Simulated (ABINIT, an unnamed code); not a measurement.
# Lattice dynamics of SnAs (Fm-3m) in two programs, part 3 of 4

How does SnAs (Fm-3m) vibrate, and is this structure a minimum?

ABINIT 10.8.3; DFT PBE, scalar-relativistic, plane waves, PseudoDojo norm-conserving pseudopotentials.

So far. Step 4 (Self-consistent run for the response): The cell stands at -0.77 GPa: the relaxation ran with a smoothed and higher cutoff, and the difference is a stress of the finite basis. Step 5 (Zone-centre response): The acoustic modes at Γ come out as far as 5.0 cm⁻¹ from zero, where they should vanish, a small numerical error. The relaxed cell has a = 5.812 Å (conventional setting).

The database entry behind the starting cell differs from later determinations by our own check (an axis about 0.7 % short against later determinations), so it need not match the best structure at ambient conditions.

### 7. Dispersion

anaddb transforms the dynamical matrices to force constants and back along the path; points of the mesh come back as solved, but for the sum rule and, in polar crystals, the LO-TO term at Γ; the rest is interpolation.

anaddb.abi

```
ddb_filepath "all_DDB"
output_file "anaddb.abo"
outdata_prefix "anaddb"
ifcflag 1
ngqpt 2 2 2
nqshft 1
q1shft 0.0 0.0 0.0
asr 1
chneut 0
dipdip 0
dipquad 0
quadquad 0
enunit 0
eivec 0
nph1l 62
qph1l 
    0.0 0.0 0.0 1.0
    0.05 0.0 0.05 1.0
    0.1 0.0 0.1 1.0
    0.15 0.0 0.15 1.0
    0.2 0.0 0.2 1.0
    0.25 0.0 0.25 1.0
    0.3 0.0 0.3 1.0
    0.35 0.0 0.35 1.0
    0.4 0.0 0.4 1.0
    0.45 0.0 0.45 1.0
    0.5 0.0 0.5 1.0
    0.5125 0.025 0.5125 1.0
    0.525 0.05 0.525 1.0
    0.5375 0.075 0.5375 1.0
    0.55 0.1 0.55 1.0
    0.5625 0.125 0.5625 1.0
    0.575 0.15 0.575 1.0
    0.5875 0.175 0.5875 1.0
    0.6 0.2 0.6 1.0
    0.6125 0.225 0.6125 1.0
    0.625 0.25 0.625 1.0
    0.375 0.375 0.75 1.0
    0.3375 0.3375 0.675 1.0
    0.3 0.3 0.6 1.0
    0.2625 0.2625 0.525 1.0
    0.225 0.225 0.45 1.0
    0.1875 0.1875 0.375 1.0
    0.15 0.15 0.3 1.0
    0.1125 0.1125 0.225 1.0
    0.075 0.075 0.15 1.0
    0.0375 0.0375 0.075 1.0
    0.0 0.0 0.0 1.0
    0.05 0.05 0.05 1.0
    0.1 0.1 0.1 1.0
    0.15 0.15 0.15 1.0
    0.2 0.2 0.2 1.0
    0.25 0.25 0.25 1.0
    0.3 0.3 0.3 1.0
    0.35 0.35 0.35 1.0
    0.4 0.4 0.4 1.0
    0.45 0.45 0.45 1.0
    0.5 0.5 0.5 1.0
    0.5 0.475 0.525 1.0
    0.5 0.45 0.55 1.0
    0.5 0.425 0.575 1.0
    0.5 0.4 0.6 1.0
    0.5 0.375 0.625 1.0
    0.5 0.35 0.65 1.0
    0.5 0.325 0.675 1.0
    0.5 0.3 0.7 1.0
    0.5 0.275 0.725 1.0
    0.5 0.25 0.75 1.0
    0.5 0.225 0.725 1.0
    0.5 0.2 0.7 1.0
    0.5 0.175 0.675 1.0
    0.5 0.15 0.65 1.0
    0.5 0.125 0.625 1.0
    0.5 0.1 0.6 1.0
    0.5 0.075 0.575 1.0
    0.5 0.05 0.55 1.0
    0.5 0.025 0.525 1.0
    0.5 0.0 0.5 1.0
```

mrgddb.in

```
all_DDB
merged
3
dfpt_gammao_DDB
dfpt_qo_DS1_DDB
dfpt_qo_DS2_DDB
```

On the command line:

```console
$ mrgddb < mrgddb.in > mrgddb.log
$ OMP_NUM_THREADS=1 anaddb anaddb.abi > anaddb.log
```

anaddb.abo, the main output file:

```text
[banners, grids, parts of the stress and lines that vanish by symmetry left out]
-outvars_anaddb: echo values of input variables ----------------------

 Flags :
[...]
Phonon wavevector (reduced coordinates) :  0.00000  0.00000  0.00000
 Phonon energies in Hartree :
[...]
Phonon frequencies in cm-1    :
-  0.000000E+00  0.000000E+00  0.000000E+00  7.455808E+01  7.455808E+01
-  7.455808E+01
[...]
Phonon wavevector (reduced coordinates) :  0.05000  0.00000  0.05000
 Phonon energies in Hartree :
[...]
Phonon frequencies in cm-1    :
-  1.759976E+01  1.759976E+01  2.555159E+01  7.630972E+01  7.675402E+01
-  7.675402E+01
[...]
Phonon wavevector (reduced coordinates) :  0.10000  0.00000  0.10000
 Phonon energies in Hartree :
[...]
Phonon frequencies in cm-1    :
-  3.366273E+01  3.366273E+01  4.933270E+01  8.098326E+01  8.237265E+01
-  8.237265E+01
[...]
Phonon wavevector (reduced coordinates) :  0.15000  0.00000  0.15000
 Phonon energies in Hartree :
[...]
Phonon frequencies in cm-1    :
-  4.681973E+01  4.681973E+01  6.879216E+01  8.801471E+01  8.927309E+01
-  8.927309E+01
[...]
Phonon wavevector (reduced coordinates) :  0.20000  0.00000  0.20000
 Phonon energies in Hartree :
[...]
Phonon frequencies in cm-1    :
-  5.600862E+01  5.600862E+01  7.952367E+01  9.540865E+01  9.540865E+01
-  9.899484E+01
  Phonon wavevector (reduced coordinates) :  0.25000  0.00000  0.25000
 Phonon energies in Hartree :
[...]
Phonon frequencies in cm-1    :
-  6.058582E+01  6.058582E+01  8.193291E+01  9.948304E+01  9.948304E+01
-  1.116951E+02
  Phonon wavevector (reduced coordinates) :  0.30000  0.00000  0.30000
 Phonon energies in Hartree :
[...]
Phonon frequencies in cm-1    :
-  6.044042E+01  6.044042E+01  7.940984E+01  1.010755E+02  1.010755E+02
-  1.221546E+02
  Phonon wavevector (reduced coordinates) :  0.35000  0.00000  0.35000
 Phonon energies in Hartree :
[...]
Phonon frequencies in cm-1    :
-  5.614856E+01  5.614856E+01  7.351681E+01  1.005418E+02  1.005418E+02
-  1.295453E+02
  Phonon wavevector (reduced coordinates) :  0.40000  0.00000  0.40000
 Phonon energies in Hartree :
[...]
Phonon frequencies in cm-1    :
-  4.920592E+01  4.920592E+01  6.596985E+01  9.880971E+01  9.880971E+01
-  1.341699E+02
  Phonon wavevector (reduced coordinates) :  0.45000  0.00000  0.45000
 Phonon energies in Hartree :
[...]
Phonon frequencies in cm-1    :
-  4.234578E+01  4.234578E+01  5.934490E+01  9.707175E+01  9.707175E+01
-  1.366079E+02
  Phonon wavevector (reduced coordinates) :  0.50000  0.00000  0.50000
 Phonon energies in Hartree :
[...]
Phonon frequencies in cm-1    :
-  3.934196E+01  3.934196E+01  5.663899E+01  9.635542E+01  9.635542E+01
-  1.373563E+02
  Phonon wavevector (reduced coordinates) :  0.51250  0.02500  0.51250
 Phonon energies in Hartree :
[...]
Phonon frequencies in cm-1    :
-  3.971136E+01  4.015293E+01  5.691443E+01  9.649766E+01  9.659254E+01
-  1.373571E+02
  Phonon wavevector (reduced coordinates) :  0.52500  0.05000  0.52500
 Phonon energies in Hartree :
[...]
Phonon frequencies in cm-1    :
-  4.079043E+01  4.247514E+01  5.772530E+01  9.691898E+01  9.729356E+01
-  1.373582E+02
  Phonon wavevector (reduced coordinates) :  0.53750  0.07500  0.53750
 Phonon energies in Hartree :
[...]
Phonon frequencies in cm-1    :
-  4.249941E+01  4.603139E+01  5.902754E+01  9.760347E+01  9.842835E+01
-  1.373554E+02
[...]
Phonon wavevector (reduced coordinates) :  0.50000  0.47500  0.52500
 Phonon energies in Hartree :
[...]
Phonon frequencies in cm-1    :
-  9.740968E+01  9.757565E+01  1.199143E+02  1.199879E+02  1.311742E+02
-  1.403755E+02
  Phonon wavevector (reduced coordinates) :  0.50000  0.45000  0.55000
 Phonon energies in Hartree :
[...]
Phonon frequencies in cm-1    :
-  9.506435E+01  9.571617E+01  1.190534E+02  1.193168E+02  1.307025E+02
-  1.385545E+02
  Phonon wavevector (reduced coordinates) :  0.50000  0.42500  0.57500
 Phonon energies in Hartree :
[...]
Phonon frequencies in cm-1    :
-  9.146861E+01  9.288437E+01  1.173719E+02  1.177435E+02  1.301620E+02
-  1.360025E+02
  Phonon wavevector (reduced coordinates) :  0.50000  0.40000  0.60000
 Phonon energies in Hartree :
[...]
Phonon frequencies in cm-1    :
-  8.701714E+01  8.938322E+01  1.146946E+02  1.148070E+02  1.297083E+02
-  1.334236E+02
  Phonon wavevector (reduced coordinates) :  0.50000  0.37500  0.62500
 Phonon energies in Hartree :
[...]
Phonon frequencies in cm-1    :
-  8.220824E+01  8.553913E+01  1.098229E+02  1.115553E+02  1.293618E+02
-  1.314264E+02
  Phonon wavevector (reduced coordinates) :  0.50000  0.35000  0.65000
 Phonon energies in Hartree :
[...]
Phonon frequencies in cm-1    :
-  7.765456E+01  8.169161E+01  1.034093E+02  1.079894E+02  1.290834E+02
-  1.301228E+02
[...]
Phonon wavevector (reduced coordinates) :  0.50000  0.02500  0.52500
 Phonon energies in Hartree :
[...]
Phonon frequencies in cm-1    :
-  4.037007E+01  4.064798E+01  5.718472E+01  9.649539E+01  9.696949E+01
-  1.373568E+02
  Phonon wavevector (reduced coordinates) :  0.50000  0.00000  0.50000
 Phonon energies in Hartree :
[...]
Phonon frequencies in cm-1    :
-  3.934196E+01  3.934196E+01  5.663899E+01  9.635542E+01  9.635542E+01
-  1.373563E+02
-
```

This step gave:

- lowest frequency on the path: 0 cm⁻¹

Anaddb. The phonon branches at the labelled points (cm⁻¹):

```
    point  branch 1  branch 2  branch 3  branch 4  branch 5  branch 6
        Γ         0         0         0        75        75        75
  halfway        61        61        82       100       100       112
        X        39        39        57        96        96       137
  halfway        47        56        63       100       102       137
        U        63        75        83       107       113       136
jump to K        63        75        83       107       113       136
  halfway        76        77       102       107       110       112
        Γ         0         0         0        75        75        75
  halfway        72        72        95        98        98       111
        L        98        98       120       120       131       141
  halfway        82        86       110       112       129       131
        W        73        73        80        99       128       128
  halfway        57        61        67        99       109       137
        X        39        39        57        96        96       137
```

The phonon branches as a text plot (rows in cm⁻¹):

```
    138 |           *******                    ******        ****
    132 |        ***       **                   *********  **
    126 |                    **               **       *****
    120 |       *          *****             ** *****       *
    115 |      *          * *****              *    **       *
    109 |               *****  **           ***       **
    103 |       **     ***      **         * *         **     *
     97 |    ***  ******   *     ***        *   ****    *********
     91 |   *                    ***      **  **    **
     85 |  **             * ****  ***    **          **  *
     79 | ** ****        * ******   **  ** * *        *** **
     73 |**      *       ***    * ** ****   *           *****
     68 |   *     **    *        *                          **
     62 |      **   *  * **               **                 **
     56 |    **  *   ****         **                          ***
     50 |  *      **   *          ***                         *
     44 |   *       * *                  **                    *
     38 |            **             *                           *
     32 |  *                             *
     26 | *                          *
     21 |                            *  *
     15 | *                             *
      9 |
      3 |*                            **
         Γ           X  U|K            Γ         L        W     X
```

All branches are real along the path.

### 8. Density of states

Sums over the zone need many more wavevectors than were solved, so the interpolation is sampled on a dense mesh.

anaddb.abi

```
ddb_filepath "all_DDB"
output_file "anaddb.abo"
outdata_prefix "anaddb"
ifcflag 1
ngqpt 2 2 2
nqshft 1
q1shft 0.0 0.0 0.0
asr 1
chneut 0
dipdip 0
dipquad 0
quadquad 0
prtdos 2
ng2qpt 13 13 13
dosdeltae 4.5563e-06
ntemper 11
temperinc 100.0
tempermin 0.0
```

On the command line:

```console
$ OMP_NUM_THREADS=1 anaddb anaddb.abi > anaddb.log
```

anaddb.abo, the main output file:

```text
-outvars_anaddb: echo values of input variables ----------------------

 Flags :
     ifcflag         1
 Miscellaneous information :
         asr         1
      chneut         0
 Interatomic Force Constants Inputs :
      dipdip         0
     dipquad         0
    quadquad         0
      ifcana         0
      ifcout         0
 Description of grid 1 :
        brav         1
       ngqpt         2         2         2
      nqshft         1
      q1shft
                     0.00000000E+00  0.00000000E+00  0.00000000E+00
 Phonon DOS information :
   dosdeltae  4.55630000E-06
    dossmear  4.55633525E-06
 Description of grid 2 (Fourier interp. or BZ sampling):
      ng2qpt        13        13        13
      ngrids         4
      q2shft         0.00000000E+00  0.00000000E+00  0.00000000E+00

================================================================================

 read the DDB information and perform some checks

  ==== Info on the Cryst% object ====
 Real(R)+Recip(G) space primitive vectors, cartesian coordinates (Bohr,Bohr^-1):
 R(1)=  0.0000000  5.4918850  5.4918850  G(1)= -0.0910434  0.0910434  0.0910434
 R(2)=  5.4918850  0.0000000  5.4918850  G(2)=  0.0910434 -0.0910434  0.0910434
 R(3)=  5.4918850  5.4918850  0.0000000  G(3)=  0.0910434  0.0910434 -0.0910434
 Unit cell volume ucvol=  3.3127929E+02 bohr^3
 Angles (23,13,12)=  6.00000000E+01  6.00000000E+01  6.00000000E+01 degrees
 Time-reversal symmetry is present
 Reduced atomic positions [iatom, xred, symbol]:
    1)    0.0000000  0.0000000  0.0000000  Sn
    2)    0.5000000  0.5000000  0.5000000  As

 DDB file with 3 blocks has been read.

================================================================================

 Calculation of the interatomic forces

       Homogeneous q point set in the B.Z.
 Grid q points  :        8
  1)   0.00000000E+00  0.00000000E+00  0.00000000E+00
  2)   5.00000000E-01  0.00000000E+00  0.00000000E+00
  3)   0.00000000E+00  5.00000000E-01  0.00000000E+00
  4)   5.00000000E-01  5.00000000E-01  0.00000000E+00
  5)   0.00000000E+00  0.00000000E+00  5.00000000E-01
  6)   5.00000000E-01  0.00000000E+00  5.00000000E-01
  7)   0.00000000E+00  5.00000000E-01  5.00000000E-01
  8)   5.00000000E-01  5.00000000E-01  5.00000000E-01

 The interatomic forces have been obtained

================================================================================

 Calculation of phonon density of states

 Average speed of sound partial sums:     0.1495077147E-02 (at units)
-                                   =           3.2708 [km/s]

 Debye frequency from partial sums:     0.8422011498E-03 (Ha)
-                                 =     0.5541417363E+01 (THz)
-Debye temperature from partial sums:     0.2659460890E+03 (K)

 Average speed of sound:     0.1849485892E-02 (at units)
-                      =           4.0461 [km/s]

 Debye frequency from DOS:     0.1041845331E-02 (Ha)
-                        =     0.6855012969E+01 (THz)
-Debye temperature from DOS:     0.3289887351E+03 (K)

-
```

This step gave:

* share of modes beyond 3i cm⁻¹ on the dense interpolated mesh: 0
* zero-point energy per atom: 18.26 meV
* heat capacity at 300 K: 24.46 J/(mol atoms K)
* vibrational entropy at 300 K: 44.73 J/(mol atoms K)

The phonon density of states has structure finer than the step of the table below, so its rows give means over 10 cm⁻¹, whole bins alone (the curve runs from -30 to 171 cm⁻¹). Peaks (cm⁻¹: height): 79.0: 0.0909, 111.0: 0.117, 126.0: 0.0812, 133.0: 0.0968.

Tetrahedra. The phonon density of states by wavenumber; means over each step:

```csv
wavenumber (cm⁻¹),phonon density of states (1/cm⁻¹/cell)
0,1.5e-6
10,5.3e-5
20,2.3e-4
30,0.00114
40,0.00286
50,0.0111
60,0.0304
70,0.0663
80,0.0864
90,0.0636
100,0.0767
110,0.106
120,0.0656
130,0.0781
140,0.0135
150,0
```

Harmonic thermodynamic functions per atom, summed over the density of states scaled to three modes an atom; melting is ignored. Thermodynamic functions:

```csv
T (K),F_vib (meV/atom),S (J/mol-atom/K),C_V (J/mol-atom/K)
0,18.26,0,0
50,17.24,6.852,13.47
100,10.37,19.15,21.06
200,-18.42,34.91,23.88
300,-60.02,44.73,24.46
400,-110.2,51.8,24.67
500,-166.9,57.32,24.77
600,-228.7,61.84,24.82
700,-294.8,65.67,24.85
800,-364.6,68.99,24.88
900,-437.7,71.92,24.89
1000,-513.6,74.54,24.9
```

At 300 K the heat capacity has reached 98 % of the Dulong-Petit value.

(Continued in part 4 of 4.)

[Host names and launcher messages were left out of these logs when they were recorded.]

[Logs are printed without paths, hosts, clocks, repeated set-up lines and the standing remarks that a program may print on its own settings, such as how far it seeks lower states.]

[Hosts, paths, dates, database ids (printed as entryN), source tags and the programs' standing remarks are cut or masked in the printed files.]
